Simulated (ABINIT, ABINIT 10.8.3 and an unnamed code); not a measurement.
**Do two plane-wave codes agree on KRb2InF6 (Fm-3m)?**

Aim: repeat a many-body step on KRb2InF6 (Fm-3m) in a second program.

Main program and level: ABINIT 10.8.3 and the unnamed code; LDA and many-body steps on it, plane waves.

This is a report of a sequence of runs, with most program output left out.

## (1) Set-up

Symmetry: Fm-3m, No. 225, cubic system. Conventional cell: a = 9.091 Å, b = 9.091 Å, c = 9.091 Å, α = 90.00°, β = 90.00°, γ = 90.00°. Nearest to K lie 6 F at 2.47 Å. Rb has 12 F at 3.22 Å nearest. Nearest to In lie 6 F at 2.07 Å. F has 1 In at 2.07 Å and 1 K at 2.47 Å and 4 Rb at 3.22 Å nearest. Farther neighbours and most contacts between anions are not listed.

The cell and positions come from the Crystallography Open Database and are kept as given unless a step says otherwise.

## (2) Empty states on the mesh, 2×2×2 mesh, 472 bands

This step: ABINIT 10.8.3; DFT, LDA, plane waves, norm-conserving pseudopotentials.

The sums over transitions need many empty states on a uniform mesh; this step solves for them.

Input file run.abi:

```
acell 3*1.0 Angstrom
rprim 
  -0.000000000000 4.545515000000 4.545515000000
  4.545515000000 -0.000000000000 4.545515000000
  4.545515000000 4.545515000000 -0.000000000000
ntypat 4
znucl 19 37 49 9
natom 10
typat 1 2 2 3 4 4 4 4 4 4
xred 
  0.500000000000 0.500000000000 0.500000000000
  0.250000000000 0.250000000000 0.250000000000
  0.750000000000 0.750000000000 0.750000000000
  0.000000000000 -0.000000000000 -0.000000000000
  0.228000000000 0.228000000000 0.772000000000
  0.772000000000 0.772000000000 0.228000000000
  0.772000000000 0.228000000000 0.228000000000
  0.228000000000 0.772000000000 0.772000000000
  0.228000000000 0.772000000000 0.228000000000
  0.772000000000 0.228000000000 0.772000000000
pp_dirpath "pseudos"
pseudos "K.upf, Rb.upf, In.upf, F.upf"
ecut 36
ngkpt 2 2 2
nshiftk 1
shiftk 0 0 0
kptopt 1
chksymbreak 0
iscf -2
irdden 1
istwfk *1
nband 472
nbdbuf 42
tolwfr 1e-09
nstep 60
prtvol 0
indata_prefix "in"
outdata_prefix "out"
tmpdata_prefix "tmp"
```

On the command line:

```
> OMP_NUM_THREADS=2 mpirun -n 3 abinit run.abi > log
```

Numbers from this step:

```yaml
gap: 5.266 eV
k_of_the_valence_top: 0.5, 0, 0
k_of_the_conduction_bottom: 0, 0, 0
least_direct_gap: 5.358 eV
k_points_computed: 3
lowest_point_of_the_top_converged_band_above_the_valence_top: 90.6147 eV
```

On this mesh the gap is 5.266 eV.

The density comes from a self-consistent run that is not shown.

## (3) Screening, 2×2×2 mesh, 202 bands, screening to 141.5 eV

The RPA dielectric matrix is built and inverted for each q.

This step: RPA screening on LDA, plane waves, norm-conserving pseudopotentials.

run.abi: that of step 2 with these lines changed.

```diff
@@ -28,10 +28,11 @@
 chksymbreak 0
-iscf -2
-irdden 1
 istwfk *1
-nband 472
-nbdbuf 42
-tolwfr 1e-09
-nstep 60
-prtvol 0
+occopt 1
+irdwfk 1
+optdriver 3
+nband 202
+ecuteps 5.2
+inclvkb 2
+awtr 1
+symchi 1
 indata_prefix "in"
```

On the command line:

```
> OMP_NUM_THREADS=1 mpirun -n 8 abinit run.abi > log
```

Numbers from this step:

- ε∞ with local fields, on this mesh, along the program's q direction: 2.073
- the same without local fields: 2.282
- plasma frequency: 25.70 eV
- plane waves in the screening matrix: 725

Local fields lower ε∞ by 9 %. On a Γ-centred mesh this coarse the value itself is usually too large, while a short band sum pulls it down.

## (4) ABINIT, norm-conserving, Godby-Needs plasmon pole

The self-energy is evaluated for the states that the input lists, and the levels follow from it, in one-shot runs by the linearised quasiparticle equation.

This step: G0W0 on LDA, plane waves, norm-conserving pseudopotentials.

run.abi: that of step 3 with these lines changed.

```diff
@@ -31,8 +31,17 @@
 irdwfk 1
-optdriver 3
+optdriver 4
 nband 202
+gwcalctyp 0
+ecutsigx 36
+symsigma 1
+nkptgw 2
+kptgw 
+  0.5000000000 0.0000000000 0.0000000000
+  0.0000000000 0.0000000000 0.0000000000
+bdgw 
+  44 47
+  43 48
 ecuteps 5.2
-inclvkb 2
-awtr 1
-symchi 1
+irdscr 1
+ppmodel 1
 indata_prefix "in"
```

Numbers from this step:

| Quantity | Value |
| --- | --- |
| G0W0 gap on the points computed | 8.934 eV |
| starting gap on the mesh | 5.266 eV |
| k of the valence top | 0.5, 0, 0 |
| k of the conduction bottom | 0, 0, 0 |
| Z at the valence top | 0.811 |
| Z at the conduction bottom | 0.886 |
| least direct G0W0 gap on the computed points | 9.229 eV |

The gap on the mesh goes from 5.27 eV to 8.93 eV, a correction of +3.67 eV.

## (5) Screening, 2×2×2 mesh, 202 bands, screening to 141.5 eV

This step: RPA screening on LDA, plane waves, norm-conserving pseudopotentials.

run.abi: that of step 4 with these lines changed.

```diff
@@ -31,17 +31,14 @@
 irdwfk 1
-optdriver 4
+optdriver 3
 nband 202
-gwcalctyp 0
-ecutsigx 36
-symsigma 1
-nkptgw 2
-kptgw 
-  0.5000000000 0.0000000000 0.0000000000
-  0.0000000000 0.0000000000 0.0000000000
-bdgw 
-  44 47
-  43 48
 ecuteps 5.2
-irdscr 1
-ppmodel 1
+inclvkb 2
+awtr 1
+symchi 1
+gwcalctyp 2
+nfreqre 16
+freqremax 40 eV
+nfreqim 8
+spmeth 1
+nomegasf 120
 indata_prefix "in"
```

This step gave:

```yaml
eps_infinity_with_local_fields_on_this_mesh_along_the_program_s_q_direction: 2.078
the_same_without_local_fields: 2.288
plasma_frequency: 25.70 eV
plane_waves_in_the_screening_matrix: 725
```

## (6) ABINIT, norm-conserving, contour deformation

This step: G0W0 on LDA, plane waves, norm-conserving pseudopotentials.

run.abi: that of step 5 with these lines changed.

```diff
@@ -31,14 +31,17 @@
 irdwfk 1
-optdriver 3
+optdriver 4
 nband 202
+gwcalctyp 2
+ecutsigx 36
+symsigma 1
+nkptgw 2
+kptgw 
+  0.5000000000 0.0000000000 0.0000000000
+  0.0000000000 0.0000000000 0.0000000000
+bdgw 
+  44 47
+  43 48
 ecuteps 5.2
-inclvkb 2
-awtr 1
-symchi 1
-gwcalctyp 2
-nfreqre 16
-freqremax 40 eV
-nfreqim 8
-spmeth 1
-nomegasf 120
+irdscr 1
+gwmem 01
 indata_prefix "in"
```

Numbers from this step:

| Quantity | Value |
| --- | --- |
| G0W0 gap on the points computed | 8.897 eV |
| starting gap on the mesh | 5.266 eV |
| k of the valence top | 0.5, 0, 0 |
| k of the conduction bottom | 0, 0, 0 |
| Z at the valence top | 0.792 |
| Z at the conduction bottom | 0.878 |
| least direct G0W0 gap on the computed points | 9.17 eV |

Against G0W0 in ABINIT (2×2×2 mesh, 202 bands, screening to 141.5 eV, Godby-Needs plasmon pole), the gap moves by −0.037 eV.

## (7) the unnamed code, norm-conserving, Godby-Needs plasmon pole

This step: unnamed code; G0W0 on LDA, plane waves, norm-conserving pseudopotentials.

G0W0 replaces the xc potential by the self-energy, built once from these orbitals. Only a window of levels is corrected, while the sums run over the empty bands that the input names.

Input file input.yaml:

```yaml
crystal:
  lattice:
    - [0.0, 4.545515, 4.545515]
    - [4.545515, 0.0, 4.545515]
    - [4.545515, 4.545515, 0.0]
  atoms:
    - { symbol: K, position: [0.5, 0.5, 0.5] }
    - { symbol: Rb, position: [0.25, 0.25, 0.25] }
    - { symbol: Rb, position: [0.75, 0.75, 0.75] }
    - { symbol: In, position: [0.0, 0.0, 0.0] }
    - { symbol: F, position: [0.228, 0.228, 0.772] }
    - { symbol: F, position: [0.772, 0.772, 0.228] }
    - { symbol: F, position: [0.772, 0.228, 0.228] }
    - { symbol: F, position: [0.228, 0.772, 0.772] }
    - { symbol: F, position: [0.228, 0.772, 0.228] }
    - { symbol: F, position: [0.772, 0.228, 0.772] }
kpoints:
  mp_grid: { grid: [2, 2, 2] }
hamiltonian:
  xc: lda
  pseudopotentials: { kind: nc, accuracy: stringent }
scf:
  occupations: { method: fixed }
gw:
  n_empty_bands: 157
  ecut_chi: 141.5
  qp_bands: [v2, c2]
  qp_kpoints: [[0.5, 0.0, 0.0], [0.0, 0.0, 0.0]]
  screening: { model: godby_needs }
  pair_densities: pseudo
  plasmon_pole_fit_frequency: 25.7033
basis:
  ecutwfc: 979.61
```

On the command line:

```
> dft run input.yaml --threads 8 --pin off --max-ram 14745MiB --backend cpu --events-out ev --progress --plain --runs-dir out
```

Run time: 6.8 s. Hardware: 8 threads; peak memory 1.5 GiB; 45 s of CPU time.

This step gave:

- G0W0 gap on the points computed: 9.094 eV
- starting gap on the mesh: 5.264 eV
- Z at the valence top: 0.8048
- Z at the conduction bottom: 0.8810
- k of the valence top: 0, 0, -0.5
- k of the conduction bottom: 0, 0, 0
- gap by the linearised equation: 9.126 eV

Against G0W0 in ABINIT (2×2×2 mesh, 202 bands, screening to 141.5 eV, Godby-Needs plasmon pole), the gap moves by +0.160 eV.

## (8) the unnamed code, PAW, contour deformation

This step: G0W0 on LDA, plane waves, PAW.

input.yaml: that of step 7 with these lines changed.

```diff
@@ -20,3 +20,2 @@
   xc: lda
-  pseudopotentials: { kind: nc, accuracy: stringent }
 scf:
@@ -28,6 +27,2 @@
   qp_kpoints: [[0.5, 0.0, 0.0], [0.0, 0.0, 0.0]]
-  screening: { model: godby_needs }
-  pair_densities: pseudo
-  plasmon_pole_fit_frequency: 25.7033
-basis:
-  ecutwfc: 979.61
+  screening: { model: contour_deformation }
```

Run time: 4.7 s. Hardware: 8 threads; peak memory 0.75 GiB.

Numbers from this step:

```yaml
g0w0_gap_on_the_points_computed: 8.783 eV
starting_gap_on_the_mesh: 5.240 eV
z_at_the_valence_top: 0.7838
z_at_the_conduction_bottom: 0.8728
k_of_the_valence_top: 0, 0, -0.5
k_of_the_conduction_bottom: 0, 0, 0
gap_by_the_linearised_equation: 8.834 eV
```

Against G0W0 in ABINIT (2×2×2 mesh, 202 bands, screening to 141.5 eV, contour deformation), the gap moves by −0.114 eV.

## (9) the unnamed code, norm-conserving, contour deformation

This step: G0W0 on LDA, plane waves, norm-conserving pseudopotentials.

input.yaml: that of step 8 with these lines changed.

```diff
@@ -20,2 +20,3 @@
   xc: lda
+  pseudopotentials: { kind: nc, accuracy: stringent }
 scf:
@@ -28 +29,4 @@
   screening: { model: contour_deformation }
+  pair_densities: pseudo
+basis:
+  ecutwfc: 979.61
```

The job ended after 6.9 s (8 threads; peak memory 1.4 GiB).

This step gave:

```
G0W0 gap on the points computed : 9.028 eV
starting gap on the mesh        : 5.264 eV
k of the valence top            : 0, 0, -0.5
k of the conduction bottom      : 0, 0, 0
gap by the linearised equation  : 9.091 eV
```

Against G0W0 in ABINIT (2×2×2 mesh, 202 bands, screening to 141.5 eV, contour deformation), the gap moves by +0.131 eV.

## (10) The runs together

Times are wall times on the hardware named with each run, good to a factor of about two.

```tsv
run	mesh	bands	screening cutoff (eV)	DFT gap (eV)	gap on the mesh (eV)	direct (eV)	ε∞ used	time
ABINIT, norm-conserving, Godby-Needs plasmon pole	2×2×2	202	141.5	5.266	8.934	9.229	2.07	-
ABINIT, norm-conserving, contour deformation	2×2×2	202	141.5	5.266	8.897	9.170	2.08	-
unnamed code, norm-conserving, Godby-Needs plasmon pole	2×2×2	202	141.5	5.264	9.094	-	2.08	6.8 s
unnamed code, PAW, contour deformation	2×2×2	198	141.5	5.240	8.783	-	2.09	4.7 s
unnamed code, norm-conserving, contour deformation	2×2×2	202	141.5	5.264	9.028	-	2.08	6.9 s
```

## (11) Outcome

| Quantity | Value |
| --- | --- |
| ABINIT, norm-conserving, Godby-Needs plasmon pole | 8.934 eV |
| ABINIT, norm-conserving, contour deformation | 8.897 eV |
| unnamed code, norm-conserving, Godby-Needs plasmon pole | 9.094 eV |
| unnamed code, PAW, contour deformation | 8.783 eV |
| unnamed code, norm-conserving, contour deformation | 9.028 eV |
| known limits | not at the basis limit; no spin-orbit coupling; coarse k mesh |

**Reading.** The unnamed code, norm-conserving, Godby-Needs plasmon pole lies +0.160 eV from ABINIT, norm-conserving, Godby-Needs plasmon pole; the starts differ by −0.002 eV and the shifts by +0.162 eV. The unnamed code solves the quasiparticle equation for its root while ABINIT linearises it; linearised, the unnamed code gives 9.126 eV, +0.192 eV from ABINIT. The unnamed code, PAW, contour deformation lies −0.114 eV from ABINIT, norm-conserving, contour deformation; the starts differ by −0.026 eV and the shifts by −0.088 eV. The unnamed code solves the quasiparticle equation for its root while ABINIT linearises it; linearised, the unnamed code gives 8.834 eV, −0.063 eV from ABINIT. The unnamed code, norm-conserving, contour deformation lies +0.131 eV from ABINIT, norm-conserving, contour deformation; the starts differ by −0.002 eV and the shifts by +0.133 eV. The unnamed code solves the quasiparticle equation for its root while ABINIT linearises it; linearised, the unnamed code gives 9.091 eV, +0.194 eV from ABINIT. Rows with PAW differ in potentials and in the treatment of core-valence exchange; only pairs with norm-conserving files and the same frequency model test the programs themselves. The unnamed code builds its density on the GW mesh itself and its time holds the whole chain; ABINIT read a density from a denser mesh. Bands and cutoff are finite, so the gap is not at the basis limit. The miss can reach some tenths of an eV and take either sign; the mesh is an error of its own. In the G0W0 runs levels were corrected at 2 k points alone, so a gap called «on the mesh» is the least over those, and an edge elsewhere would be missed. The 2×2×2 mesh is coarse for this cell (its supercell is 13 Å along the shortest edge). The RPA ε∞ on it, from the LDA start, is 2.08; such meshes misread the long-range screening, most where the gap is narrow. The many-body steps are scalar-relativistic: spin-orbit coupling is not in them.

[Paths, hosts, dates, memory and timing lines, banners, echoed tables and standing remarks are left out of the program output.]

[Logs are printed without paths, hosts, clocks, repeated set-up lines and the standing remarks that a program may print on its own settings, such as how far it seeks lower states.]

[Runs of the session that timed out or met a known fault of the program may be left out.]

[Hosts, paths, dates, database ids (printed as entryN), source tags and the programs' standing remarks are cut or masked in the printed files.]

[G0W0 gaps are taken among the corrected bands and points alone; a level outside them can change the order at an edge.]

[Where the unnamed code stands beside ABINIT at settings called matched, ABINIT's density can come from a denser mesh and the files from another edition; pairs whose starting gaps differed by over 0.03 eV were left out, so agreement reads better than it is.]
